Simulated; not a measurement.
# Levels of theory for the phonons of MoS2 (P-3m1), part 2 of 2

Wanted: the same phonon run on MoS2 (P-3m1) at several levels of theory.

DFT PBEsol, scalar-relativistic, plane waves, PAW; PAW set soft_1 (the session's first sound run).

So far. Step 3 (Relaxation): Little changed from the start: no atom moved by 0.005 Å and no cell edge by 0.1 %.

## Step 4: Tight relaxation

Phonons need a cell at rest on their own settings, so the relaxation is repeated with tight tolerances on forces and stress on the k mesh and occupations of the first response run.

input.yaml reads:

```yaml
crystal:
  lattice:
    - [3.1407922973, 0.0, 0.0]
    - [-1.5703961486, 2.7200059175, 0.0]
    - [0.0, 0.0, 6.1235052473]
  atoms:
    - { symbol: Mo, position: [0.0, 0.0, 0.5] }
    - { symbol: S, position: [0.3333333333, 0.6666666667, 0.240969094] }
    - { symbol: S, position: [0.6666666667, 0.3333333333, 0.759030906] }
kpoints:
  mp_grid: { grid: [15, 15, 8] }
hamiltonian:
  xc: pbesol
  pseudopotentials: { kind: paw, paw: { folder: soft_1 }, xc_functional: pbe }
scf:
  occupations: { method: methfessel_paxton, width: 0.2 }
output:
  forces: true
  stress: true
  eigenvalues: true
relax:
  adjacent_minimum: "off"
  f_tol: 0.001
  max_steps: 60
  cell: { stress_tol: 0.01 }
```

On the command line:

```console
$ dft run input.yaml --threads 8 --pin off --max-ram 16384MiB --backend cpu --events-out ev --progress --plain --runs-dir out
```

Numbers of over 12 decimals in the logs are rounded to 6 here.

The program printed:

```text
[...]
Crystal: 3 atoms, lattice volume = 52.313 Å³
Basis set: ecut = 420 eV, 1005 PW (Γ), exchange–correlation on 48×48×90 points (8 copies of the dense FFT grid, shifted against one another)
Bands: 17, of which v1, the nominal top of the filled ones, is band 13 counted from 1 (12 counted from 0)
Symmetry: 12 space group operations
[...]
k-points: 192 of 1800
[...]
--- Relaxed structure (5 steps of the walk, 5 accepted, 2 SCFs on fresh bases) ---
[...]
cell:  # Å, volume = 52.2783 Å³
    - [3.140948, -2.8868959599046093e-11, -1.240110279081835e-19]
    - [-1.570474, 2.720140, 0]
    - [-2.417804516291023e-19, 0, 6.118847]
  atoms:
    - { symbol: Mo, position: [0, 0, 0.5] }
    - { symbol: S, position: [0.333333, 0.666667, 0.240778] }
    - { symbol: S, position: [0.666667, 0.333333, 0.759222] }
[key lines of the parts left out:]
SCF converged after 8 iterations
Free energy (F): -6669.368525 eV
Fermi energy:    11.436636 eV
P = ⅓ Tr σ = 0.0013 GPa (0.013 kbar)
```

Run time: 11 s. Hardware: 8 threads of Arm Neoverse V1, shared host; peak memory 0.5 GiB; 76 s of CPU time.

Little changed from the start: no atom moved by 0.005 Å and no cell edge by 0.1 %.

This step gave:

```
pressure        : 0.001336 GPa
volume per atom : 17.43 Å³
```

The largest force component left is 0.24 meV/Å and the pressure is 0.001 GPa, within the tolerances set. The cell now holds 17.43 Å³/atom.

## Step 5: Phonons at this level, cutoff 420 eV, level PBEsol, PAW; PAW set soft 1

Phonons at the base level, against which the other rungs are read.

input.yaml, the sections that differ from step 4:

```yaml
crystal:
  lattice:
    - [3.1409476433, 0.0, 0.0]
    - [-1.5704738216, 2.7201404511, 0.0]
    - [0.0, 0.0, 6.1188468446]
  atoms:
    - { symbol: Mo, position: [0.0, 0.0, 0.5] }
    - { symbol: S, position: [0.3333333333, 0.6666666667, 0.240778117] }
    - { symbol: S, position: [0.6666666667, 0.3333333333, 0.759221883] }
output:
  eigenvalues: true
phonons:
  method: dfpt
# kpoints, hamiltonian, scf: as in step 4
# relax: removed
```

The program printed:

```text
[...]
Crystal: 3 atoms, lattice volume = 52.278 Å³
Basis set: ecut = 420 eV, 1005 PW (Γ), exchange–correlation on 48×48×90 points (8 copies of the dense FFT grid, shifted against one another)
Bands: 17, of which v1, the nominal top of the filled ones, is band 13 counted from 1 (12 counted from 0)
Symmetry: 12 space group operations
k-points: 488 of 1800 (irreducible under 2 space group operations, time reversal used)
[...]
SCF iter   1: F=—  HF=-6670.147918 eV  |F-HF|=—  |Δ(HF+E_count)|=         —  Δρ=5.93e-2  dr2=2.33e0  ethr=3.10e-3  ⟨swp⟩=5.9  Hψ=47685  notcnv=0
[...]
SCF iter  12: F=-6669.368525 eV  HF=-6669.368525 eV  |F-HF|=1.82e-12  |Δ(HF+E_count)|=  1.27e-11  S|Δr|=    0.00e0  Δρ=2.50e-8  dr2=3.15e-13  ethr=1.00e-12  ⟨swp⟩=7.0  Hψ=40153  notcnv=0
SCF 1 converged in 12 iterations: F = -6669.368525 eV  dr2 = 3.15e-13
[...]
DFPT response loops at Γ: preconditioner auto → Kerker (q_TF=auto, 2.428 Å⁻¹) (partly filled bands, converged f_vac=0.008); β = 1.00, the filter's whole step (`scf.mixing.beta` (0.50) is not read by the response loops under this deck's `scf.mixing.preconditioner`; to damp them name `kerker` or `kerker_dos`, under which they read `scf.mixing.beta`, and type it under 1.00, their step now; both keys bind the ground state too); Broyden in place of MSR1
SCF converged after 12 iterations
[...]
Free energy (F): -6669.368525 eV
[...]
Internal energy: -6669.370631 eV  (E = F + TS)
E sigma→0 (E₀):  -6669.369052 eV
Entropy (-TS):   0.002106 eV (0.702 meV/atom)
Fermi energy:    11.436636 eV
[...]
--- Band table (eV; the first three rows and the last of 488) ---
  k-point 0: bands = [... 9 lower, 9.6797, 9.8323, 10.5305, 10.5305, 11.3836, 11.3836, 14.5915, 14.5915]
  k-point 1: bands = [... 9 lower, 9.0226, 10.3830, 10.5288, 10.5288, 11.3647, 11.3647, 14.6302, 14.6302]
  k-point 2: bands = [... 9 lower, 8.2607, 10.5250, 10.5250, 10.8478, 11.3202, 11.3202, 14.7239, 14.7239]
  k-point 487: bands = [... 9 lower, 7.1149, 7.4256, 8.5666, 10.9661, 12.0315, 13.1997, 13.5272, 15.5315]
--- Phonons (Γ-DFPT): 4 representative perturbations + reference, on 488 of 1800 k-points (Σ response iterations 12) ---
  k mesh reduced under 2 symmetry operations, with k and −k counted as one. Each operation leaves every solved perturbation unchanged. A smaller set is not used because it would not reduce the number of displacements times k-points to solve
  ASR residual: 3.098e-5 → 0.000e0 eV/Å²; symmetrization residual: 5.993e-6 eV/Å²
  ASR residual per site (eV/Å²): 3.10e-5 4.16e-6 4.16e-6
  Γ frequencies (cm⁻¹): 0.00 0.00 0.00 221.70 221.70 266.10 266.10 372.88 398.29
  non-analytic LO–TO correction: not included (Born effective charges unavailable; polar crystals: no LO–TO splitting at Γ)
```

Wall time 28 s (8 threads); peak memory 1.4 GiB.

Reading the cycles: dr2 is the Hartree energy of the density residual (eV), the measure of convergence; HF is the Harris–Foulkes estimate of the energy, which meets the free energy F at convergence.

This step gave:

- sum-rule residual before enforcement: 3.10e-5 eV/Å²
- point group: -3m
- highest optical mode at the zone centre (no LO-TO term): 398.3 cm⁻¹
- lowest optical zone-centre mode: 221.7 cm⁻¹

Patterns of degenerate modes are one choice out of their space. Modes at Γ, with each element's share of the kinetic energy:

```tsv
mode	frequency (cm⁻¹)	symmetry	Mo %	S %
1	0.0	acoustic	60	40
2	0.0	acoustic	60	40
3	0.0	acoustic	60	40
4	221.7	Eu	40	60
5	221.7	Eu	40	60
6	266.1	Eg	0	100
7	266.1	Eg	0	100
8	372.9	A1g	0	100
9	398.3	A2u	40	60
```

Displacements in mode 5 (221.7 cm⁻¹), the largest set to 1:
```
Mo1  0.00  0.67  0.00
S2   0.00 -1.00  0.00
S3   0.00 -1.00  0.00
```

Displacements in mode 9 (398.3 cm⁻¹), the largest set to 1:
```
Mo1  0.00  0.00  0.67
S2   0.00  0.00 -1.00
S3   0.00  0.00 -1.00
```

Acoustic zeros apart, the lowest mode solved is real, 222 cm⁻¹.

## Step 6: Relaxation at the next level, cutoff 420 eV, level LDA, PAW; PAW set soft 1

LDA is the simplest rung. It overbinds, so a smaller cell is to be expected. The cell is relaxed at this level first, starting from the base cell; the level goes from PBEsol, PAW; PAW set soft_1 to LDA, PAW; PAW set soft_1.

This step: DFT LDA, scalar-relativistic, plane waves, PAW; PAW set soft_1.

input.yaml, as its differences from that of step 5:

```diff
@@ -12,3 +12,3 @@
 hamiltonian:
-  xc: pbesol
+  xc: lda
   pseudopotentials: { kind: paw, paw: { folder: soft_1 }, xc_functional: pbe }
@@ -17,4 +17,9 @@
 output:
+  forces: true
+  stress: true
   eigenvalues: true
-phonons:
-  method: dfpt
+relax:
+  adjacent_minimum: "off"
+  f_tol: 0.001
+  max_steps: 60
+  cell: { stress_tol: 0.01 }
```

The program printed:

```text
[...]
Crystal: 3 atoms, lattice volume = 52.278 Å³
Basis set: ecut = 420 eV, 1005 PW (Γ)
Bands: 17, of which v1, the nominal top of the filled ones, is band 13 counted from 1 (12 counted from 0)
Symmetry: 12 space group operations
[...]
k-points: 192 of 1800
[...]
--- Relaxed structure (10 steps of the walk, 9 accepted, 2 SCFs on fresh bases) ---
[...]
cell:  # Å, volume = 49.3533 Å³
    - [3.142965, -2.888611867394827e-11, 0]
    - [-1.571483, 2.721888, 0]
    - [0, 0, 5.769080]
  atoms:
    - { symbol: Mo, position: [0, 0, 0.5] }
    - { symbol: S, position: [0.333333, 0.666667, 0.228604] }
    - { symbol: S, position: [0.666667, 0.333333, 0.771396] }
[key lines of the parts left out:]
SCF converged after 8 iterations
Free energy (F): -6584.094479 eV
Fermi energy:    12.288046 eV
P = ⅓ Tr σ = -0.0003 GPa (-0.003 kbar)
```

Wall time 16 s (8 threads); peak memory 0.51 GiB; 1.9 min of CPU time.

Relaxation path:

```tsv
step	energy less that of the first step (eV)	largest force component (eV/Å)	pressure (GPa)	volume (Å³)
1	0.0000	0.1668	-2.78	52.28
2	-0.0091	0.0590	1.47	49.00
3	-0.0159	0.0234	-0.11	50.18
4	-0.0177	0.0136	-0.11	49.96
5	-0.0197	0.0116	0.14	49.21
6	-0.0197	0.0005	-0.01	49.40
7	-0.0198	0.0001	0.00	49.37
8*	-0.0192	0.0000	-0.01	49.37
9	-0.0192	0.0073	-0.05	49.36
10	-0.0192	0.0001	0.00	49.36
11	-0.0192	0.0000	0.00	49.35
12*	-0.0192	0.0000	0.00	49.35
```

Relaxation steps marked * repeat the geometry before them on a plane-wave basis chosen anew for their cell, so energy and pressure can jump there. Relaxation step 9 was tried and not accepted.

The run keeps the 12 symmetry operations that it works with, so distortions that break them were not tested.

```tsv
conventional cell, symmetrised	before	after	change
a (Å)	3.141	3.143	+0.1 %
b (Å)	3.141	3.143	+0.1 %
c (Å)	6.119	5.769	-5.7 %
volume (Å³/atom)	17.43	16.45	-5.6 %
```

The atoms that moved most (Å, as changes of fractional coordinates times the final cell):

```tsv
atom	dx	dy	dz	length
S2	0.000	0.000	-0.070	0.070
S3	0.000	0.000	0.070	0.070
```

The relaxed structure:

```xyz
3
Lattice="3.1430 0.0000 0.0000 -1.5715 2.7219 0.0000 0.0000 0.0000 5.7691" Properties=species:S:1:pos:R:3 pbc="T T T"
Mo    0.0000    0.0000    2.8845
S     0.0000    1.8146    1.3188
S     1.5715    0.9073    4.4502
```

Numbers from this step:

```yaml
pressure: -2.57e-4 GPa
volume_per_atom: 16.45 Å³
```

The volume is 16.45 Å³/atom, -5.6 % against the base level.

The cell shrank by 5.6 % in volume. From the first step to the last the energy fell by 0.019 eV, across changes of basis, and the largest move was 0.07 Å (S2 and 1 other atom alike).

## Step 7: Phonons at this level, cutoff 420 eV, level LDA, PAW; PAW set soft 1

Phonons at this level's own cell.

input.yaml, the sections that differ from step 6:

```yaml
crystal:
  lattice:
    - [3.1429654521, 0.0, 0.0]
    - [-1.571482726, 2.7218879247, 0.0]
    - [0.0, 0.0, 5.7690804547]
  atoms:
    - { symbol: Mo, position: [0.0, 0.0, 0.5] }
    - { symbol: S, position: [0.3333333333, 0.6666666667, 0.2286036968] }
    - { symbol: S, position: [0.6666666667, 0.3333333333, 0.7713963032] }
output:
  eigenvalues: true
phonons:
  method: dfpt
# kpoints, hamiltonian, scf: as in step 6
# relax: removed
```

The program printed:

```text
[...]
Crystal: 3 atoms, lattice volume = 49.353 Å³
Basis set: ecut = 420 eV, 931 PW (Γ), exchange–correlation on 48×48×80 points (8 copies of the dense FFT grid, shifted against one another)
Bands: 17, of which v1, the nominal top of the filled ones, is band 13 counted from 1 (12 counted from 0)
Symmetry: 12 space group operations
k-points: 488 of 1800 (irreducible under 2 space group operations, time reversal used)
[...]
k-point 2: bands = [... 9 lower, 9.1859, 11.3261, 11.3261, 12.0739, 12.0739, 12.0814, 15.5842, 15.5842]
  k-point 487: bands = [... 9 lower, 7.8793, 8.2203, 9.4171, 11.7881, 13.0994, 14.0047, 14.4441, 16.3905]
[...]
ASR residual: 3.816e-5 → 0.000e0 eV/Å²; symmetrization residual: 8.800e-6 eV/Å²
  ASR residual per site (eV/Å²): 3.82e-5 3.87e-6 3.87e-6
  Γ frequencies (cm⁻¹): 0.00 0.00 0.00 221.22 221.22 272.32 272.32 382.38 400.61
[...]
[key lines of the parts left out:]
SCF converged after 11 iterations
Free energy (F): -6584.094480 eV
Fermi energy:    12.288046 eV
```

Wall time 25 s (8 threads); peak memory 1.3 GiB.

The highest optical mode at the zone centre (no LO-TO term) is 400.6 cm⁻¹, +2.3 cm⁻¹ against the base run, at a volume -5.6 % from the base. Acoustic zeros apart, the lowest mode solved is real, 221 cm⁻¹.

## Step 8: Relaxation at the next level, cutoff 500 eV, level r2SCAN, PAW; PAW set soft 1

The meta-GGA r2SCAN uses the kinetic energy density and often gives cells nearer experiment than a GGA. The cell is relaxed at this level first, starting from the base cell; the level goes from PBEsol, PAW; PAW set soft_1 to r2SCAN, PAW; PAW set soft_1, with a cutoff of 500 eV.

This step: DFT r2SCAN, scalar-relativistic, plane waves, PAW; PAW set soft_1.

input.yaml reads:

```yaml
crystal:
  lattice:
    - [3.1409476433, 0.0, 0.0]
    - [-1.5704738216, 2.7201404511, 0.0]
    - [0.0, 0.0, 6.1188468446]
  atoms:
    - { symbol: Mo, position: [0.0, 0.0, 0.5] }
    - { symbol: S, position: [0.3333333333, 0.6666666667, 0.240778117] }
    - { symbol: S, position: [0.6666666667, 0.3333333333, 0.759221883] }
kpoints:
  mp_grid: { grid: [15, 15, 8] }
hamiltonian:
  xc: r2scan
  pseudopotentials: { kind: paw, paw: { folder: soft_1 } }
scf:
  occupations: { method: methfessel_paxton, width: 0.2 }
output:
  forces: true
  stress: true
  eigenvalues: true
relax:
  adjacent_minimum: "off"
  f_tol: 0.001
  max_steps: 60
  cell: { stress_tol: 0.01 }
```

The program printed:

```text
[...]
Crystal: 3 atoms, lattice volume = 52.278 Å³
Basis set: ecut = 500 eV, 1319 PW (Γ), exchange–correlation on 96×96×180 points (64 copies of the dense FFT grid, shifted against one another)
Bands: 17, of which v1, the nominal top of the filled ones, is band 13 counted from 1 (12 counted from 0)
Symmetry: 12 space group operations
[...]
k-points: 192 of 1800
[...]
--- Relaxed structure (7 steps of the walk, 7 accepted, 1 SCFs on fresh bases) ---
[...]
cell:  # Å, volume = 56.3534 Å³
    - [3.227801, -2.96658165264675e-11, 0]
    - [-1.613901, 2.795358, 0]
    - [0, 0, 6.245622]
  atoms:
    - { symbol: Mo, position: [0, 0, 0.500000] }
    - { symbol: S, position: [0.333333, 0.666667, 0.252481] }
    - { symbol: S, position: [0.666667, 0.333333, 0.747519] }
[key lines of the parts left out:]
SCF converged after 7 iterations
Free energy (F): -6781.299229 eV
Fermi energy:    10.231415 eV
P = ⅓ Tr σ = 0.0040 GPa (0.040 kbar)
```

Wall time 22 s (8 threads); peak memory 0.66 GiB; 2.8 min of CPU time.

Relaxation path:

```tsv
step	energy less that of the first step (eV)	largest force component (eV/Å)	pressure (GPa)	volume (Å³)
1	0.0000	0.0292	4.28	52.28
2	-0.0178	0.2964	-0.98	60.08
3	-0.0541	0.0191	-0.19	57.10
4	-0.0547	0.0048	-0.03	56.61
5	-0.0548	0.0060	0.04	56.48
6	-0.0549	0.0026	-0.02	56.38
7	-0.0549	0.0001	0.00	56.35
8*	-0.0556	0.0001	0.00	56.35
```

Relaxation steps marked * repeat the geometry before them on a plane-wave basis chosen anew for their cell, so energy and pressure can jump there.

Forces are held to the 12 operations that the run works with; a distortion that breaks them can't arise in this run.

```tsv
conventional cell, symmetrised	before	after	change
a (Å)	3.141	3.228	+2.8 %
b (Å)	3.141	3.228	+2.8 %
c (Å)	6.119	6.246	+2.1 %
volume (Å³/atom)	17.43	18.78	+7.8 %
```

The atoms that moved most (Å, as changes of fractional coordinates times the final cell):

```tsv
atom	dx	dy	dz	length
S3	0.000	0.000	-0.073	0.073
S2	0.000	0.000	0.073	0.073
```

The relaxed structure:

```
Mo S
1.0
     3.22780    0.00000    0.00000
    -1.61390    2.79536    0.00000
     0.00000    0.00000    6.24562
Mo S
1 2
Direct
  0.00000 0.00000 0.50000
  0.33333 0.66667 0.25248
  0.66667 0.33333 0.74752
```

Numbers from this step:

```yaml
pressure: 0.004001 GPa
volume_per_atom: 18.78 Å³
```

The volume is 18.78 Å³/atom, +7.8 % against the base level.

## Step 9: Phonons at this level, cutoff 500 eV, level r2SCAN, PAW; PAW set soft 1

Phonons at this level's own cell.

input.yaml, the sections that differ from step 8:

```yaml
crystal:
  lattice:
    - [3.2278011067, 0.0, 0.0]
    - [-1.6139005533, 2.7953577568, 0.0]
    - [0.0, 0.0, 6.2456219516]
  atoms:
    - { symbol: Mo, position: [0.0, 0.0, 0.5] }
    - { symbol: S, position: [0.3333333333, 0.6666666667, 0.2524810398] }
    - { symbol: S, position: [0.6666666667, 0.3333333333, 0.7475189602] }
output:
  eigenvalues: true
phonons:
  method: dfpt
# kpoints, hamiltonian, scf: as in step 8
# relax: removed
```

The program printed:

```text
[...]
Crystal: 3 atoms, lattice volume = 56.353 Å³
Basis set: ecut = 500 eV, 1421 PW (Γ), exchange–correlation on 120×120×240 points (125 copies of the dense FFT grid, shifted against one another)
Bands: 17, of which v1, the nominal top of the filled ones, is band 13 counted from 1 (12 counted from 0)
Symmetry: 12 space group operations
k-points: 488 of 1800 (irreducible under 2 space group operations, time reversal used)
[...]
k-point 2: bands = [... 9 lower, 7.2045, 9.1924, 9.1924, 9.7475, 9.7475, 9.8163, 13.6136, 13.6136]
  k-point 487: bands = [... 9 lower, 5.7679, 6.1495, 7.3108, 9.8051, 10.8148, 11.7532, 12.5242, 14.4516]
[...]
ASR residual: 7.440e-4 → 0.000e0 eV/Å²; symmetrization residual: 3.378e-6 eV/Å²
  ASR residual per site (eV/Å²): 1.59e-5 7.44e-4 7.44e-4
  Γ frequencies (cm⁻¹): 0.00 0.00 0.00 206.08 206.08 263.82 263.82 369.97 400.68
[...]
[key lines of the parts left out:]
SCF converged after 13 iterations
Free energy (F): -6781.299233 eV
Fermi energy:    10.231415 eV
```

It took 2 min on 8 threads; peak memory 2.3 GiB; 16 min of CPU time.

The highest optical mode at the zone centre (no LO-TO term) is 400.7 cm⁻¹, +2.4 cm⁻¹ against the base run, at a volume +7.8 % from the base. Acoustic zeros apart, the lowest mode solved is real, 206 cm⁻¹.

## Step 10: The series together

Times are for 8 threads of Arm Neoverse V1, shared host. The series side by side:

```tsv
no.	level	highest optical mode at the zone centre (no LO-TO term) (cm⁻¹)	volume per atom (Å³)	lowest optical zone-centre mode (cm⁻¹)	time	memory (GiB)
1	PBEsol, PAW; PAW set soft_1	398.3	17.43	221.7	28 s	1.4
2	LDA, PAW; PAW set soft_1	400.6	16.45	221.2	25 s	1.3
3	r2SCAN, PAW; PAW set soft_1	400.7	18.78	206.1	2 min	2.3
```

## Step 11: The ladder

All rungs together, with their cost.

Cost is the CPU time of the rung's last relaxation and its phonon run. Ladder, by row:

```tsv
level	volume (Å³/atom)	gap on mesh (eV)	highest optical mode at Γ (cm⁻¹)	lowest solved mode, acoustic zeros apart (cm⁻¹)	highest frequency (cm⁻¹)	zero-point energy (eV/cell)	mean ε∞	core-minutes
PBEsol, PAW; PAW set soft_1	17.43	0	398.3	221.7	–	–	–	4.7
LDA, PAW; PAW set soft_1	16.45	0	400.6	221.2	–	–	–	4.9
r2SCAN, PAW; PAW set soft_1	18.78	0	400.7	206.1	–	–	–	18.5
```

## Step 12: Outcome

```json
{"highest optical mode at the zone centre (no LO-TO term), PBEsol, PAW; PAW set soft_1": "398 cm⁻¹", "highest optical mode at the zone centre (no LO-TO term), LDA, PAW; PAW set soft_1": "401 cm⁻¹", "highest optical mode at the zone centre (no LO-TO term), r2SCAN, PAW; PAW set soft_1": "401 cm⁻¹"}
```

By the CPU time of the phonon run, the cheapest rung within 2 % of the dearest one (r2SCAN, PAW; PAW set soft_1, 401 cm⁻¹) in this frequency is LDA, PAW; PAW set soft_1 (401 cm⁻¹). Cost alone does not say which rung is right; that takes a measurement or a higher method. Across the rungs the highest optical mode at the zone centre (no LO-TO term) spans 398 cm⁻¹ (PBEsol, PAW; PAW set soft_1) to 401 cm⁻¹ (r2SCAN, PAW; PAW set soft_1), a spread of 0.6 % of the base value, while the cell spans 16.45 (LDA, PAW; PAW set soft_1) to 18.78 Å³/atom (r2SCAN, PAW; PAW set soft_1). The phonon runs cost from 2.9 min (LDA, PAW; PAW set soft_1) to 16 min (r2SCAN, PAW; PAW set soft_1) of CPU time. The lowest optical mode at Γ spans 206 cm⁻¹ (r2SCAN, PAW; PAW set soft_1) to 222 cm⁻¹ (PBEsol, PAW; PAW set soft_1). With no gap, or one that is small against the smearing, the frequencies hang on the k mesh and the smearing, most of all near Kohn anomalies. The PAW files were made for PBE and serve the other functionals too. These are harmonic frequencies at zero temperature: anharmonic shifts, linewidths and thermal expansion are left out.

[Logs are printed without paths, hosts, clocks, repeated set-up lines and the standing remarks that a program may print on its own settings, such as how far it seeks lower states.]

[Hosts, paths, dates, database ids (printed as entryN), source tags and the programs' standing remarks are cut or masked in the printed files.]
